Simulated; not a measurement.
# LuCuS2: band edges against volume, part 3 of 4

Wanted: the band edges of LuCuS2 over a range of volumes. The cell was relaxed beforehand at this level; its volume lies 2.8 % under that of the starting entry.

DFT PBEsol, scalar-relativistic, plane waves, PAW.

So far, gap (eV): step 5 (effective masses, V/V0 1.06) 1.33; step 8 (V/V0 1.03) 1.26.

### 11. Curvature at the band edges, V/V0 0.97

File input.yaml:

```yaml
crystal:
  lattice:
    - [3.760277661, 0.0, 0.0]
    - [-1.8801388305, 3.2564959797, 0.0]
    - [0.0, 0.0, 5.9301374938]
  atoms:
    - { symbol: Lu, position: [0.3333333333, 0.6666666667, 0.0060210216] }
    - { symbol: Cu, position: [0.6666666667, 0.3333333333, 0.3916154568] }
    - { symbol: S, position: [0.6666666667, 0.3333333333, 0.7693905073] }
    - { symbol: S, position: [0.0, 0.0, 0.2759740143] }
kpoints:
  mp_grid: { grid: [9, 9, 6] }
hamiltonian:
  xc: pbesol
scf:
  occupations: { method: gaussian, width: 0.01 }
  n_extra_bands: 10
output:
  eigenvalues: true
  eigenstates:
    kpoints:
      - [0.0, -0.5, -0.5]
      - [0.004787734, -0.502393867, -0.5]
      - [0.0, -0.495853701, -0.5]
      - [0.0, -0.5, -0.492449514]
      - [0.003385439, -0.498760843, -0.5]
      - [0.003385439, -0.504624596, -0.5]
      - [0.003385439, -0.50169272, -0.494661]
      - [0.003385439, -0.50169272, -0.505339]
      [... 204 more points cut here ...]
checkpoint:
  read: start.run
  write: ck
  compress: false
  write_wavefunctions: false
  write_every: 100000
```

Command:

```sh
dft run input.yaml --threads 4 --pin off --max-ram 8192MiB --backend cpu --events-out ev --progress --plain --runs-dir out
```

Numbers of over 12 decimals in the logs are rounded to 6 here.

What it wrote:

```text
[...]
Crystal: 4 atoms, lattice volume = 72.616 Å³
Basis set: ecut = 420 eV, 1411 PW (Γ)
Bands: 38, of which v1, the nominal top of the filled ones, is band 28 counted from 1 (27 counted from 0)
Symmetry: 6 space group operations
[...]
k-points: 62 of 486 (time reversal used)
[...]
--- Band table (eV; the first three rows and the last of 62) ---
  k-point 0: bands = [... 24 lower, 9.4723, 11.5086, 11.7070, 11.7070, 13.5859, 14.2848, 14.2848, 14.3640, ... 6 higher]
  k-point 1: bands = [... 24 lower, 9.5528, 11.1368, 11.5785, 11.5785, 13.6060, 14.2321, 14.2321, 14.7959, ... 6 higher]
  k-point 2: bands = [... 24 lower, 9.7343, 10.5593, 11.3065, 11.3065, 13.6152, 14.1487, 14.1487, 15.4555, ... 6 higher]
  k-point 61: bands = [... 24 lower, 9.2969, 9.7687, 9.9954, 10.1700, 14.3231, 15.1338, 15.3097, 16.9748, ... 6 higher]
[key lines of the parts left out:]
SCF converged after 2 iterations
Free energy (F): -22975.576262 eV
Fermi energy:    12.275562 eV
```

It took 14 s on 4 threads of Arm Neoverse V2, shared host; peak memory 0.56 GiB; 53 s of CPU time.

Principal masses from central differences at 0.008 and 0.03 1/Å; none where several bands meet, where no mass tensor could be fitted or where the gap at the point is too small for a parabola. Band extrema:

| band | point | k1 | k2 | k3 | valleys in the zone | degeneracy | E - E_VBM (eV) | direct gap there (eV) | m1 (m_e) | m2 (m_e) | m3 (m_e) | DOS mass of one valley (m_e) | conductivity mass (m_e) | non-parabolicity (1/eV) |
| --- | --- | --- | --- | --- | --- | --- | --- | --- | --- | --- | --- | --- | --- | --- |
| conduction | L | 0 | -0.5 | -0.5 | 3 | 1 | 1.104 | 1.973 | 0.309 | 0.605 | 2.58 | 0.784 | 0.569 | - |
| conduction | Γ | 0 | 0 | 0 | 1 | 1 | 1.879 | 1.879 | 0.269 | 0.269 | 2.97 | 0.599 | 0.386 | - |
| conduction | A | 0 | 0 | -0.5 | 1 | 1 | 1.908 | 2.461 | - | - | - | - | - | - |
| valence | Γ | 0 | 0 | 0 | 1 | 2 | 0 | 1.879 | - | - | - | - | - | - |

At V/V0 = 0.97 the gap is 1.10 eV, from Γ to L, against 1.26 eV (Γ to L) at 1.03.

### 12. Another volume, V/V0 0.94

The next volume of the series.

The cell differs from the one that the last finished run ended in (a 3.760 → 3.722 Å, b 3.760 → 3.722 Å, c 5.930 → 5.867 Å).

File input.yaml:

```yaml
crystal:
  lattice:
    - [3.7215473049, 0.0, 0.0]
    - [-1.8607736525, 3.2229545074, 0.0]
    - [0.0, 0.0, 5.8669667115]
  atoms:
    - { symbol: Lu, position: [0.3333333333, 0.6666666667, 0.0052906741] }
    - { symbol: Cu, position: [0.6666666667, 0.3333333333, 0.3924733509] }
    - { symbol: S, position: [0.6666666667, 0.3333333333, 0.7708199784] }
    - { symbol: S, position: [0.0, 0.0, 0.2744169966] }
kpoints:
  mp_grid: { grid: [9, 9, 6] }
hamiltonian:
  xc: pbesol
scf:
  occupations: { method: gaussian, width: 0.02 }
output:
  forces: true
  stress: true
  eigenvalues: true
relax:
  adjacent_minimum: "off"
  f_tol: 0.001
  max_steps: 60
  cell: { stress_tol: 0.02, fix: [volume] }
```

What it wrote:

```text
[...]
Crystal: 4 atoms, lattice volume = 70.371 Å³
Basis set: ecut = 420 eV, 1387 PW (Γ), exchange–correlation on 50×50×80 points (8 copies of the dense FFT grid, shifted against one another)
Bands: 34, of which v1, the nominal top of the filled ones, is band 28 counted from 1 (27 counted from 0)
Symmetry: 6 space group operations
[...]
k-points: 62 of 486 (time reversal used)
[...]
cell:  # Å, volume = 70.3706 Å³
    - [3.720655, 2.8860660208816767e-11, 0]
    - [-1.860327, 3.222181, 0]
    - [0, 0, 5.869782]
  atoms:
    - { symbol: Lu, position: [0.333333, 0.666667, 0.00674128] }
    - { symbol: Cu, position: [0.666667, 0.333333, 0.390781] }
    - { symbol: S, position: [0.666667, 0.333333, 0.768033] }
    - { symbol: S, position: [-3.220480059988723e-17, -1.8503717076010465e-17, 0.277446] }
[key lines of the parts left out:]
SCF converged after 8 iterations
Free energy (F): -22975.511765 eV
Fermi energy:    12.778636 eV
P = ⅓ Tr σ = 6.3748 GPa (63.748 kbar)
```

Run time: 24 s. Hardware: 4 threads; peak memory 0.47 GiB.

The steps of the relaxation:

| step | energy less that of the first step (eV) | largest force component (eV/Å) | pressure (GPa) | volume (Å³) |
| --- | --- | --- | --- | --- |
| 1 | 0.0000 | 0.3037 | 6.71 | 70.37 |
| 2 | -0.0042 | 0.0888 | 6.35 | 70.37 |
| 3 | -0.0047 | 0.0235 | 6.39 | 70.37 |
| 4 | -0.0047 | 0.0063 | 6.38 | 70.37 |
| 5 | -0.0047 | 0.0001 | 6.38 | 70.37 |
| 6* | -0.0047 | 0.0001 | 6.37 | 70.37 |

Relaxation steps marked * repeat the geometry before them on a plane-wave basis chosen anew for their cell, so energy and pressure can jump there.

Forces are held to the 6 operations that the run works with; a distortion that breaks them can't arise in this run.

| conventional cell, symmetrised | before | after | change |
| --- | --- | --- | --- |
| a (Å) | 3.722 | 3.721 | -0.0 % |
| b (Å) | 3.722 | 3.721 | -0.0 % |
| c (Å) | 5.867 | 5.870 | +0.0 % |
| volume (Å³/atom) | 17.59 | 17.59 | -0.0 % |

The atoms that moved most (Å, as changes of fractional coordinates times the final cell):

| atom | dx | dy | dz | length |
| --- | --- | --- | --- | --- |
| S4 | 0.000 | 0.000 | 0.018 | 0.018 |
| S3 | 0.000 | 0.000 | -0.016 | 0.016 |
| Cu2 | 0.000 | 0.000 | -0.010 | 0.010 |
| Lu1 | 0.000 | 0.000 | 0.009 | 0.009 |

The relaxed structure:

```xyz
4
Lattice="3.7207 0.0000 0.0000 -1.8603 3.2222 0.0000 0.0000 0.0000 5.8698" Properties=species:S:1:pos:R:3 pbc="T T T"
Lu    0.0000    2.1481    0.0396
Cu    1.8603    1.0741    2.2938
S     1.8603    1.0741    4.5082
S     0.0000    0.0000    1.6285
```

The relaxation ends with a largest force component of 1.3e-4 eV/Å.

### 13. Bands over the whole zone, band mesh 18×18×8, V/V0 0.94

File input.yaml:

```yaml
crystal:
  lattice:
    - [3.7206547108, 0.0, 0.0]
    - [-1.8603273554, 3.2221814983, 0.0]
    - [0.0, 0.0, 5.8697820481]
  atoms:
    - { symbol: Lu, position: [0.3333333333, 0.6666666667, 0.006741281] }
    - { symbol: Cu, position: [0.6666666667, 0.3333333333, 0.3907813594] }
    - { symbol: S, position: [0.6666666667, 0.3333333333, 0.7680325809] }
    - { symbol: S, position: [0.0, 0.0, 0.2774457787] }
kpoints:
  mp_grid: { grid: [9, 9, 6] }
  band_path:
    path:
      - [[0.0, 0.0, 0.0], [0.5, 0.0, 0.0], [0.33333333, 0.33333333, 0.0], [0.0, 0.0, 0.0], [0.0, 0.0, 0.5], [0.5, 0.0, 0.5], [0.33333333, 0.33333333, 0.5], [0.0, 0.0, 0.5]]
      - [[0.5, 0.0, 0.5], [0.5, 0.0, 0.0]]
      - [[0.33333333, 0.33333333, 0.5], [0.33333333, 0.33333333, 0.0]]
    npoints: 8
hamiltonian:
  xc: pbesol
scf:
  occupations: { method: gaussian, width: 0.01 }
  n_extra_bands: 10
output:
  eigenvalues: true
  boltztrap: { nscf_kmesh: [18, 18, 8] }
checkpoint:
  read: start.run
  write: ck
  compress: false
  write_wavefunctions: false
  write_every: 100000
```

What it wrote:

```text
[...]
Crystal: 4 atoms, lattice volume = 70.371 Å³
Basis set: ecut = 420 eV, 1387 PW (Γ)
Bands: 38, of which v1, the nominal top of the filled ones, is band 28 counted from 1 (27 counted from 0)
Symmetry: 6 space group operations
[...]
k-points: 62 of 486 (time reversal used)
[...]
--- Band table (eV; the first three rows and the last of 62) ---
  k-point 0: bands = [... 24 lower, 9.9284, 12.0430, 12.2536, 12.2536, 14.1949, 14.7953, 14.7953, 14.9137, ... 6 higher]
  k-point 1: bands = [... 24 lower, 10.0126, 11.6526, 12.1141, 12.1141, 14.1904, 14.7410, 14.7410, 15.3695, ... 6 higher]
  k-point 2: bands = [... 24 lower, 10.2044, 11.0342, 11.8199, 11.8199, 14.1844, 14.6553, 14.6553, 16.0257, ... 6 higher]
  k-point 61: bands = [... 24 lower, 9.6814, 10.1853, 10.4201, 10.6034, 14.8326, 15.6917, 15.8589, 17.6386, ... 6 higher]
[key lines of the parts left out:]
SCF converged after 2 iterations
Free energy (F): -22975.511793 eV
Fermi energy:    12.778798 eV
```

Run time: 16 s. Hardware: 4 threads; peak memory 0.6 GiB.

### 14. Effective masses, V/V0 0.94

input.yaml, the sections that differ from step 13:

```yaml
kpoints:
  mp_grid: { grid: [9, 9, 6] }
output:
  eigenvalues: true
  eigenstates:
    kpoints:
      - [0.0, -0.5, -0.5]
      - [0.004737285, -0.502368642, -0.5]
      - [0.0, -0.495897391, -0.5]
      - [0.0, -0.5, -0.492526361]
      - [0.003349766, -0.4987739, -0.5]
      - [0.003349766, -0.504575866, -0.5]
      - [0.003349766, -0.501674883, -0.494715339]
      - [0.003349766, -0.501674883, -0.505284661]
      [... 151 more points cut here ...]
# crystal, hamiltonian, scf, checkpoint: as in step 13
```

What it wrote:

```text
[...]
Crystal: 4 atoms, lattice volume = 70.371 Å³
Basis set: ecut = 420 eV, 1387 PW (Γ)
Bands: 38, of which v1, the nominal top of the filled ones, is band 28 counted from 1 (27 counted from 0)
Symmetry: 6 space group operations
[...]
k-points: 62 of 486 (time reversal used)
[...]
--- Band table (eV; the first three rows and the last of 62) ---
  k-point 0: bands = [... 24 lower, 9.9284, 12.0430, 12.2536, 12.2536, 14.1949, 14.7953, 14.7953, 14.9137, ... 6 higher]
  k-point 1: bands = [... 24 lower, 10.0126, 11.6526, 12.1141, 12.1141, 14.1904, 14.7410, 14.7410, 15.3695, ... 6 higher]
  k-point 2: bands = [... 24 lower, 10.2044, 11.0342, 11.8199, 11.8199, 14.1844, 14.6553, 14.6553, 16.0257, ... 6 higher]
  k-point 61: bands = [... 24 lower, 9.6814, 10.1853, 10.4201, 10.6034, 14.8326, 15.6917, 15.8589, 17.6386, ... 6 higher]
[key lines of the parts left out:]
SCF converged after 2 iterations
Free energy (F): -22975.511793 eV
Fermi energy:    12.778798 eV
```

Wall time 11 s (4 threads); peak memory 0.51 GiB; 41 s of CPU time.

At V/V0 = 0.94 the gap is 1.01 eV, from Γ to L, against 1.10 eV (Γ to L) at 0.97.

### 15. Another volume, V/V0 0.9

The next volume of the series.

The cell differs from the one that the last finished run ended in (a 3.721 → 3.668 Å, b 3.721 → 3.668 Å, c 5.870 → 5.783 Å).

File input.yaml:

```yaml
crystal:
  lattice:
    - [3.6679924156, 0.0, 0.0]
    - [-1.8339962078, 3.1765746128, 0.0]
    - [0.0, 0.0, 5.7825381857]
  atoms:
    - { symbol: Lu, position: [0.3333333333, 0.6666666667, 0.0052906741] }
    - { symbol: Cu, position: [0.6666666667, 0.3333333333, 0.3924733509] }
    - { symbol: S, position: [0.6666666667, 0.3333333333, 0.7708199784] }
    - { symbol: S, position: [0.0, 0.0, 0.2744169966] }
kpoints:
  mp_grid: { grid: [9, 9, 6] }
hamiltonian:
  xc: pbesol
scf:
  occupations: { method: gaussian, width: 0.02 }
output:
  forces: true
  stress: true
  eigenvalues: true
relax:
  adjacent_minimum: "off"
  f_tol: 0.001
  max_steps: 60
  cell: { stress_tol: 0.02, fix: [volume] }
```

What it wrote:

```text
[...]
Crystal: 4 atoms, lattice volume = 67.376 Å³
Basis set: ecut = 420 eV, 1303 PW (Γ), exchange–correlation on 50×50×80 points (8 copies of the dense FFT grid, shifted against one another)
Bands: 34, of which v1, the nominal top of the filled ones, is band 28 counted from 1 (27 counted from 0)
Symmetry: 6 space group operations
[...]
k-points: 62 of 486 (time reversal used)
[...]
cell:  # Å, volume = 67.3761 Å³
    - [3.666060, 0, 2.478055383398026e-19]
    - [-1.833030, 3.174901, -1.239027691699005e-19]
    - [3.90661927757302e-19, 0, 5.788634]
  atoms:
    - { symbol: Lu, position: [0.333333, 0.666667, 0.00768922] }
    - { symbol: Cu, position: [0.666667, 0.333333, 0.389744] }
    - { symbol: S, position: [0.666667, 0.333333, 0.766305] }
    - { symbol: S, position: [-3.1402078743754974e-17, -1.8503717076008884e-17, 0.279263] }
[key lines of the parts left out:]
SCF converged after 6 iterations
Free energy (F): -22975.342204 eV
Fermi energy:    13.502321 eV
P = ⅓ Tr σ = 11.9783 GPa (119.783 kbar)
```

The job ended after 30 s (4 threads; peak memory 0.46 GiB).

The relaxation ends with a largest force component of 2.9e-5 eV/Å.

### 16. Band mesh and path, band mesh 18×18×8, V/V0 0.9

File input.yaml:

```yaml
crystal:
  lattice:
    - [3.6660604359, 0.0, 0.0]
    - [-1.8330302179, 3.1749014693, 0.0]
    - [0.0, 0.0, 5.7886344792]
  atoms:
    - { symbol: Lu, position: [0.3333333333, 0.6666666667, 0.00768922] }
    - { symbol: Cu, position: [0.6666666667, 0.3333333333, 0.3897439021] }
    - { symbol: S, position: [0.6666666667, 0.3333333333, 0.7663046737] }
    - { symbol: S, position: [0.0, 0.0, 0.2792632042] }
kpoints:
  mp_grid: { grid: [9, 9, 6] }
  band_path:
    path:
      - [[0.0, 0.0, 0.0], [0.5, 0.0, 0.0], [0.33333333, 0.33333333, 0.0], [0.0, 0.0, 0.0], [0.0, 0.0, 0.5], [0.5, 0.0, 0.5], [0.33333333, 0.33333333, 0.5], [0.0, 0.0, 0.5]]
      - [[0.5, 0.0, 0.5], [0.5, 0.0, 0.0]]
      - [[0.33333333, 0.33333333, 0.5], [0.33333333, 0.33333333, 0.0]]
    npoints: 8
hamiltonian:
  xc: pbesol
scf:
  occupations: { method: gaussian, width: 0.01 }
  n_extra_bands: 10
output:
  eigenvalues: true
  boltztrap: { nscf_kmesh: [18, 18, 8] }
checkpoint:
  read: start.run
  write: ck
  compress: false
  write_wavefunctions: false
  write_every: 100000
```

What it wrote:

```text
[...]
Crystal: 4 atoms, lattice volume = 67.376 Å³
Basis set: ecut = 420 eV, 1303 PW (Γ)
Bands: 38, of which v1, the nominal top of the filled ones, is band 28 counted from 1 (27 counted from 0)
Symmetry: 6 space group operations
[...]
k-points: 62 of 486 (time reversal used)
[...]
--- Band table (eV; the first three rows and the last of 62) ---
  k-point 0: bands = [... 24 lower, 10.5861, 12.8113, 13.0421, 13.0421, 15.0197, 15.5227, 15.5227, 15.7466, ... 6 higher]
  k-point 1: bands = [... 24 lower, 10.6752, 12.3931, 12.8861, 12.8861, 15.0071, 15.4668, 15.4668, 16.2087, ... 6 higher]
  k-point 2: bands = [... 24 lower, 10.8806, 11.7163, 12.5595, 12.5595, 14.9952, 15.3789, 15.3789, 16.8452, ... 6 higher]
  k-point 61: bands = [... 24 lower, 10.2362, 10.7912, 11.0358, 11.2252, 15.5621, 16.4875, 16.6400, 18.5847, ... 6 higher]
[key lines of the parts left out:]
SCF converged after 2 iterations
Free energy (F): -22975.342227 eV
Fermi energy:    13.502504 eV
```

It took 16 s on 4 threads; peak memory 0.59 GiB.

Electronic bands along the path, in eV, zero at the Fermi level of the run; v1 is the highest filled band, c1 the lowest empty one:

| point | v4 | v3 | v2 | v1 | c1 | c2 | c3 | c4 |
| --- | --- | --- | --- | --- | --- | --- | --- | --- |
| Γ | -2.92 | -0.69 | -0.46 | -0.46 | 1.52 | 2.02 | 2.02 | 2.24 |
| halfway | -2.77 | -2.43 | -1.59 | -1.47 | 1.08 | 2.62 | 3.24 | 4.35 |
| M | -3.31 | -2.79 | -2.74 | -2.30 | 0.76 | 4.03 | 4.46 | 4.76 |
| halfway | -3.37 | -3.01 | -2.77 | -2.07 | 1.67 | 3.51 | 3.61 | 4.81 |
| K | -3.26 | -3.00 | -2.64 | -2.19 | 2.43 | 3.30 | 3.31 | 4.45 |
| halfway | -2.96 | -2.59 | -2.20 | -1.29 | 1.63 | 2.27 | 3.43 | 4.07 |
| Γ | -2.92 | -0.69 | -0.46 | -0.46 | 1.52 | 2.02 | 2.02 | 2.24 |
| halfway | -2.73 | -1.46 | -0.78 | -0.78 | 1.50 | 1.92 | 1.92 | 3.06 |
| A | -2.49 | -2.09 | -1.13 | -1.13 | 1.49 | 1.84 | 1.84 | 3.57 |
| halfway | -2.85 | -2.30 | -1.90 | -1.54 | 1.03 | 3.03 | 3.31 | 3.79 |
| L | -3.38 | -3.20 | -1.59 | -1.45 | 0.42 | 3.00 | 3.87 | 4.35 |
| halfway | -3.31 | -2.93 | -2.21 | -1.77 | 1.14 | 3.30 | 3.88 | 4.21 |
| H | -3.27 | -2.71 | -2.47 | -2.28 | 2.06 | 2.98 | 3.14 | 5.08 |
| halfway | -2.78 | -2.36 | -1.93 | -1.91 | 1.72 | 2.18 | 3.35 | 3.92 |
| A | -2.49 | -2.09 | -1.13 | -1.13 | 1.49 | 1.84 | 1.84 | 3.57 |
| jump to L | -3.38 | -3.20 | -1.59 | -1.45 | 0.42 | 3.00 | 3.87 | 4.35 |
| halfway | -3.20 | -3.15 | -2.23 | -1.88 | 0.67 | 3.39 | 4.45 | 4.62 |
| M | -3.31 | -2.79 | -2.74 | -2.30 | 0.76 | 4.03 | 4.46 | 4.76 |
| jump to H | -3.27 | -2.71 | -2.47 | -2.28 | 2.06 | 2.98 | 3.14 | 5.08 |
| halfway | -3.14 | -2.77 | -2.54 | -2.46 | 2.65 | 2.71 | 3.20 | 4.84 |
| K | -3.26 | -3.00 | -2.64 | -2.19 | 2.43 | 3.30 | 3.31 | 4.45 |

On this path the gap is indirect, 0.88 eV, with the valence top at Γ and the conduction bottom at L. The least direct gap is 1.86 eV.

### 17. Curvature at the band edges, V/V0 0.9

input.yaml, the sections that differ from step 16:

```yaml
kpoints:
  mp_grid: { grid: [9, 9, 6] }
output:
  eigenvalues: true
  eigenstates:
    kpoints:
      - [0.0, -0.5, -0.5]
      - [0.004667773, -0.502333887, -0.5]
      - [0.0, -0.49595759, -0.5]
      - [0.0, -0.5, -0.492629682]
      - [0.003300614, -0.498791891, -0.5]
      - [0.003300614, -0.504508723, -0.5]
      - [0.003300614, -0.501650307, -0.494788398]
      - [0.003300614, -0.501650307, -0.505211602]
      [... 98 more points cut here ...]
# crystal, hamiltonian, scf, checkpoint: as in step 16
```

What it wrote:

```text
[...]
Crystal: 4 atoms, lattice volume = 67.376 Å³
Basis set: ecut = 420 eV, 1303 PW (Γ)
Bands: 38, of which v1, the nominal top of the filled ones, is band 28 counted from 1 (27 counted from 0)
Symmetry: 6 space group operations
[...]
k-points: 62 of 486 (time reversal used)
[...]
--- Band table (eV; the first three rows and the last of 62) ---
  k-point 0: bands = [... 24 lower, 10.5861, 12.8113, 13.0421, 13.0421, 15.0197, 15.5227, 15.5227, 15.7466, ... 6 higher]
  k-point 1: bands = [... 24 lower, 10.6752, 12.3931, 12.8861, 12.8861, 15.0071, 15.4668, 15.4668, 16.2087, ... 6 higher]
  k-point 2: bands = [... 24 lower, 10.8806, 11.7163, 12.5595, 12.5595, 14.9952, 15.3789, 15.3789, 16.8452, ... 6 higher]
  k-point 61: bands = [... 24 lower, 10.2362, 10.7912, 11.0358, 11.2252, 15.5621, 16.4875, 16.6400, 18.5847, ... 6 higher]
[key lines of the parts left out:]
SCF converged after 2 iterations
Free energy (F): -22975.342227 eV
Fermi energy:    13.502504 eV
```

Elapsed: 8 s, on 4 threads; peak memory 0.45 GiB; 30 s of CPU time.

Principal masses from central differences at 0.008 and 0.03 1/Å; none where several bands meet, where no mass tensor could be fitted or where the gap at the point is too small for a parabola. Band extrema:

| band | point | k1 | k2 | k3 | valleys in the zone | degeneracy | E - E_VBM (eV) | direct gap there (eV) | m1 (m_e) | m2 (m_e) | m3 (m_e) | DOS mass of one valley (m_e) | conductivity mass (m_e) | non-parabolicity (1/eV) |
| --- | --- | --- | --- | --- | --- | --- | --- | --- | --- | --- | --- | --- | --- | --- |
| conduction | L | 0 | -0.5 | -0.5 | 3 | 1 | 0.8776 | 1.862 | 0.294 | 0.4 | 2.47 | 0.662 | 0.476 | - |
| valence | Γ | 0 | 0 | 0 | 1 | 2 | 0 | 1.978 | - | - | - | - | - | - |

At V/V0 = 0.9 the gap is 0.88 eV, from Γ to L, against 1.01 eV (Γ to L) at 0.94.

(Part 3 of 4 ends here.)

[Launcher and loader lines and one remark on files are left out of these logs.]

[Logs are printed without paths, hosts, clocks, repeated set-up lines and the standing remarks that a program may print on its own settings, such as how far it seeks lower states.]

[Hosts, paths, dates, database ids (printed as entryN), source tags and the programs' standing remarks are cut or masked in the printed files.]
